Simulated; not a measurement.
# The complex V_O-V_Sn in SnO2 (P4_2/mnm) at charge −1, part 2 of 2

Wanted: the geometry of V_O-V_Sn at charge −1 in SnO2 (P4_2/mnm), and the states that it brings. We take a cell of 72 host atoms with 1 O and 1 Sn taken out.

Plane-wave PAW DFT, r2SCAN; relaxation and single points of a defect supercell at fixed charge in a uniform background.

So far: Starting point; Geometry, r2SCAN.

### 3. Single point on the relaxed structure

Level of this step: plane-wave PAW DFT, r2SCAN; single point of a charged defect supercell on the structure relaxed with r2SCAN; PAW set soft_1.

Defect states can disperse in a cell of this size, so the energy is taken again at a 2×2×2 shifted mesh, on the relaxed structure. This run also reports how far each state near the gap is spread, and the spin density at the nuclei.

The sampling is now a 2×2×2 shifted mesh.

Contents of qm1_M1.point/input.yaml:

```yaml
crystal:
  checkpoint: "../qm1_M1.relax.run"
  host: checkpoint
total_charge: -1
basis:
  ecutwfc: 500
  xc_grid: 2
hamiltonian:
  xc: r2scan
  pseudopotentials: { kind: paw, paw: { folder: soft_1 } }
kpoints:
  mp_grid: { grid: [2, 2, 2], shift: [0.5, 0.5, 0.5] }
magnetization:
  spin_polarized: true
  initial_magnetization: 1
  spin_locking: { lock_magnetization: hard }
scf:
  occupations: { method: fermi_dirac, width: 0.01 }
  max_iter: 100
output:
  forces: true
  eigenvalues: true
  charged_corrections:
    epsilon: [4.6, 4.6, 4.91]
    static_epsilon: [13.48, 13.48, 10.42]
    defect_position: [0.326486, 0.673514, 0.5]
  eigenstates: { localisation: true }
  populations: true
  efg: {}
checkpoint:
  read: "../qm1_M1.relax.run"
  write: "../qm1_M1.point.run"
  compress: false
  write_wavefunctions: false
  write_every: 100000
```

Run with:

```bash
$ dft run input.yaml --threads 4 --pin off --max-ram 15073MiB --backend cpu --events-out ev --progress --plain --runs-dir out
```

Numbers of over 12 decimals in the logs are rounded to 6 here.

The log of the run:

```text
[...]
crystal.checkpoint: the structure is that of <dir>, a `relax` run, at its step 8: its result, under r2scan at a charge of -1 e; 70 atoms read, 0 with a starting moment; crystal.structure_sha256 for this input is
Sn: output.efg is read without spin–orbit coupling, which moves field gradients at and beside such atoms by some per cent and up to a factor of two; PAW files take it under magnetization.noncollinear and magnetization.spin_orbit
[...]
Crystal: 70 atoms, lattice volume = 869.415 Å³
Basis set: ecut = 500 eV, 22119 PW (Γ), exchange–correlation on 144×144×144 points (8 copies of the dense FFT grid, shifted against one another)
Bands: 373, of which v1, the nominal top of the filled ones, is band 303 counted from 1 (302 counted from 0)
Symmetry: 1 space group operations
[...]
k-points: 4 of 8 (time reversal used)
[...]
Stability of the state it starts from, as read at its close in the collinear treatment: not read, because the mixer in use, unlike msr1, does not test its closes by its own steps (another_mixer); its run was given moments
Starting moments: Σ|m| = 1 μB on 70 of 70 sites; this step starts from the density that it was given
[...]
SCF iter  15: F=-165604.269030 eV  HF=-165604.269030 eV  |F-HF|=1.51e-9  |Δ(HF+E_count)|=   2.97e-9  Δρ=6.35e-7 (↑3.36e-7 ↓6.35e-7)  dr2=6.52e-9  dr2_τ=1.11e-10  dr2_m=5.98e-10  M=1.000 μB ∫|m|=1.180 μB  ethr=4.69e-12  ⟨swp⟩=3.0  Hψ=5505  notcnv=0
SCF 1 converged in 15 iterations: F = -165604.269030 eV  dr2 = 6.52e-9
[...]
this state was not tested for a lower state beside it, because the mixer in use, unlike msr1, does not test its closes by its own steps (another_mixer; see scf.mixing.algorithm and scf.lower_state_search)
SCF converged after 15 iterations
Magnetization: 1.0000 μB (303.0000 up, 302.0000 down)
Absolute magnetization: 1.1830 μB (∫|ρ↑−ρ↓|, with the PAW one-centre terms)
[...]
Per-site moments (μB) at R_I (Å): [(-9.82142775494024e-5, 0.841780), (-0.000188991, 0.844218), (0.014032, 0.841780), [... 67 left out ...]
Free energy (F): -165604.269030 eV
[...]
Internal energy: -165604.265362 eV  (E = F + TS)
E sigma→0 (E₀):  -165604.267196 eV
Entropy (-TS):   -0.003669 eV (-0.052 meV/atom)
Fermi energy:    8.872034 (↑ 9.608884, ↓ 8.872034) eV
[...]
--- Forces (eV/Å), atoms counted from 1 ---
  atom   1  Sn     0.01455908    -0.00495673    -0.00481905
  atom   2  Sn     0.00093933     0.00176764    -0.00266306
  [... 16 atoms left out ...]
  atom  19  Sn     0.01337969     0.00542405    -0.01000022
  [... 6 atoms left out ...]
  atom  26  O      0.02172761    -0.02103173    -0.00487466
  atom  27  O     -0.01458824    -0.01367687     0.00025693
  atom  28  O     -0.00148687     0.00072231     0.00489325
  atom  29  Sn    -0.00583078    -0.01659395    -0.01823050
  [... 2 atoms left out ...]
  atom  32  O      0.00254443     0.00265447     0.00209550
  atom  33  O     -0.00515949     0.00159119    -0.00005298
  atom  34  O      0.01503529     0.02118238     0.00407532
  [... 25 atoms left out ...]
  atom  60  Sn     0.00146134     0.00082151    -0.00289517
  [... 5 atoms left out ...]
  atom  66  Sn    -0.00647030     0.00032047     0.00183029
  [... 4 atoms left out ...]
  max |Σ_I F_I| component: 3.61e-3 eV/Å
--- PAW observables at the nuclei: V_zz in 10²¹ V/m², potentials from the cell's mean, atoms counted from 1 ---
  [... 36 lines on atoms farther from the defect left out ...]
  atom  19  Sn V_zz =    +8.189173   η = 0.0654   by run symmetry: allowed
            electrostatic potential = -8174.968736 V   contact ρ = 1310745.522093 e/Å³   contact ρ_s (e/Å³): all electrons -1.045805, valence -1.012718
  [... 12 lines on atoms farther from the defect left out ...]
  atom  26  O  V_zz =    +7.265655   η = 0.3883   by run symmetry: allowed
[...]
atom  27  O  V_zz =    +8.658117   η = 0.7512   by run symmetry: allowed
[...]
atom  28  O  V_zz =    +8.505194   η = 0.8088   by run symmetry: allowed
[...]
atom  29  Sn V_zz =    +7.884023   η = 0.0698   by run symmetry: allowed
[...]
atom  32  O  V_zz =   -10.618537   η = 0.2129   by run symmetry: allowed
[...]
atom  33  O  V_zz =    -8.108402   η = 0.9496   by run symmetry: allowed
[...]
atom  34  O  V_zz =    +8.159832   η = 0.9346   by run symmetry: allowed
[...]
atom  60  Sn V_zz =   +15.963379   η = 0.1324   by run symmetry: allowed
[...]
atom  66  Sn V_zz =   +15.954317   η = 0.1202   by run symmetry: allowed
[...]
F Makov-Payne    = n/a  (the rows are of the electrons' constant alone; dft place-levels tells what screens the charge)
[...]
--- Band table (eV; the first three rows and the last of 8) ---
[...]
[... further k-points left out ...]
--- Löwdin populations: 70 sites ---
  site symbol       q [e]    m [muB]
     0     Sn     12.1545    -0.0008
     1     Sn     12.1491    -0.0007
  [... 16 atoms left out ...]
    18     Sn     12.1517    -0.0140
  [... 6 atoms left out ...]
    25      O      6.7878     0.1385
    26      O      6.8167     0.1835
    27      O      6.8116     0.1968
    28     Sn     12.1507    -0.0160
  [... 2 atoms left out ...]
    31      O      6.8544     0.0055
    32      O      6.7942     0.2376
    33      O      6.8022     0.2174
  [... 25 atoms left out ...]
    59     Sn     12.1522    -0.0009
  [... 5 atoms left out ...]
    65     Sn     12.1520    -0.0010
  [... 4 atoms left out ...]
  spilling = 0.005143 (of n_electrons = 605.000000)
```

It took 6.4 min on 4 threads of Arm Neoverse V2, shared host; peak memory 7.8 GiB.

Under r2SCAN at a 2×2×2 shifted mesh the largest force component on this structure is 0.03 eV/Å.

States next to the filling edge at the first k-point, on the run's own zero (eigenstates.tsv). The participation number counts the atoms that a state is spread over, of 70; bands count from 0.

| spin | band | energy (eV) | occupation | participation | largest share on | share |
| --- | --- | --- | --- | --- | --- | --- |
| down | 296 | 8.319 | 1.00 | 9.8 | O34 | 0.19 |
| down | 297 | 8.376 | 1.00 | 4.1 | O26 | 0.47 |
| down | 298 | 8.470 | 1.00 | 6.1 | O27 | 0.25 |
| down | 299 | 8.572 | 1.00 | 6.9 | O34 | 0.21 |
| down | 300 | 8.669 | 1.00 | 8.8 | O26 | 0.17 |
| down | 301 | 8.830 | 0.99 | 7.3 | O28 | 0.21 |
| down | 302 | 8.899 | 0.06 | 7.1 | O33 | 0.21 |
| down | 303 | 10.874 | 0.00 | 28.3 | Sn66 | 0.10 |
| down | 304 | 11.947 | 0.00 | 34.1 | Sn66 | 0.08 |
| down | 305 | 12.583 | 0.00 | 28.6 | Sn60 | 0.10 |
| down | 306 | 12.886 | 0.00 | 51.4 | Sn41 | 0.04 |
| up | 297 | 8.077 | 1.00 | 9.4 | O28 | 0.21 |
| up | 298 | 8.152 | 1.00 | 11.5 | O34 | 0.17 |
| up | 299 | 8.210 | 1.00 | 9.1 | O33 | 0.20 |
| up | 300 | 8.292 | 1.00 | 7.1 | O26 | 0.30 |
| up | 301 | 8.337 | 1.00 | 8.0 | O34 | 0.19 |
| up | 302 | 8.369 | 1.00 | 7.2 | O27 | 0.28 |
| up | 303 | 10.860 | 0.00 | 28.7 | Sn66 | 0.10 |
| up | 304 | 11.935 | 0.00 | 33.7 | Sn66 | 0.09 |
| up | 305 | 12.569 | 0.00 | 29.7 | Sn60 | 0.10 |
| up | 306 | 12.873 | 0.00 | 51.9 | Sn41 | 0.04 |
| up | 307 | 13.244 | 0.00 | 46.7 | Sn2 | 0.06 |

Valence electrons by atom (Löwdin), nearest atoms first, with the excess over far atoms of the same element, which can also hold differences between inequivalent host sites (the log counts sites from 0):

| atom | distance from the centre (Å) | electrons | excess |
| --- | --- | --- | --- |
| O27 | 2.37 | 6.817 | -0.051 |
| O33 | 2.37 | 6.794 | -0.074 |
| O34 | 2.37 | 6.802 | -0.066 |
| O28 | 2.38 | 6.812 | -0.056 |
| Sn66 | 2.99 | 12.152 | -0.002 |
| Sn60 | 2.99 | 12.152 | -0.002 |
| O26 | 3.10 | 6.788 | -0.080 |
| Sn19 | 3.30 | 12.152 | -0.003 |

The largest moments in the atoms' spheres: O33 0.20, O34 0.18, O28 0.17, O27 0.15, O26 0.12, O15 0.02 μB.

Isotropic hyperfine couplings from the contact spin densities (Fermi contact term with core polarisation, no dipolar part), the largest:

| atom | isotope | distance from the centre (Å) | contact spin density (e/Å³) | A (MHz) |
| --- | --- | --- | --- | --- |
| Sn29 | 119Sn | 3.31 | -1.16 | 287.6 |
| Sn19 | 119Sn | 3.30 | -1.05 | 259.8 |
| Sn30 | 119Sn | 3.84 | -0.635 | 157.8 |
| Sn48 | 119Sn | 3.85 | -0.597 | 148.2 |
| Sn42 | 119Sn | 3.85 | -0.554 | 137.7 |
| Sn25 | 119Sn | 3.83 | -0.528 | 131.1 |
| Sn8 | 119Sn | 4.59 | -0.435 | 108.1 |
| Sn14 | 119Sn | 4.60 | -0.427 | 106.1 |
| Sn54 | 119Sn | 5.34 | -0.180 | 44.6 |
| Sn20 | 119Sn | 5.94 | -0.108 | 26.7 |

From the caveats of place-levels on the r2SCAN run of this state at a 2×2×2 shifted mesh, each cut to its opening words:

- charge −1 (1 μB): it parts from the run at its places by a charge that spreads by about 2.2 Å along one vector (1.7 Å or more is wide), by the spins about the atoms, where the [...]
- charge −1 (1 μB): the far atoms show a dipole or second moment of the defect's charge, for which the correction takes or leaves out 0.298 eV: further moments aren't read, and [...]
- charge −1 (1 μB): its displacements don't fall off away from the defect: farther atoms stand 0.05 Å off the host's places
- charge −1 (1 μB): flagged: stability check not made

### 4. Outcome

| Quantity | Value |
| --- | --- |
| charge | −1 |
| total moment | 1.00 μB, locked in the input |
| energy gained in the first finished relaxation of this state as set up | 3.18 eV, from the randomly displaced start |
| largest displacement from the ideal sites | 0.17 Å |
| atoms nearest to the centre | O 2.37, O 2.37, O 2.37, O 2.38, Sn 2.99, Sn 2.99 Å |
| correction by place-levels, image charge and alignment (r2SCAN) | 0.78 eV |
| states at the filling edge | filled in part |
| largest moment in an atom's sphere | 0.20 μB on O33; 1 other comes within a tenth of that |

In words: At charge −1 the cell relaxes by 3.18 eV from its start (a figure that depends in part on that start) in its first finished relaxation; after the last one (r2SCAN) atoms stand up to 0.17 Å from the ideal sites. place-levels (r2SCAN) holds charge −1 at 1 μB, and puts (0/−1) at 0.43 eV and (−1/−2) at 1.03 eV above the valence top, with a gap of 1.80 eV. The energy fell by 3.181 eV from the randomly displaced start; against the sites as typed, O43 ends farthest off, by 0.17 Å, once the mean shift is taken out. Against a neutral run at the same places, place-levels reads the difference in charge as wide (2.17 Å where it is widest against the cell, wide from 1.66 Å); the carrier so read can be that of either run. Under r2SCAN at a 2×2×2 shifted mesh, some levels at the filling edge are filled in part, under a smearing of 0.01 eV. Limits: r2SCAN makes the gap too small and tends to spread out bound carriers; spin–orbit coupling, which can matter with heavy atoms, is left out.

[Logs are printed without paths, hosts, clocks, repeated set-up lines and the standing remarks that a program may print on its own settings, such as how far it seeks lower states.]

[Hosts, paths, dates, database ids (printed as entryN), source tags and the programs' standing remarks are cut or masked in the printed files.]

[A defect's name tells the site on which it was built; relaxed atoms can leave that site.]

[For some hosts the program warned that the k-mesh of the response run may be too coarse for force constants and the static dielectric constant; such warnings are not shown here.]
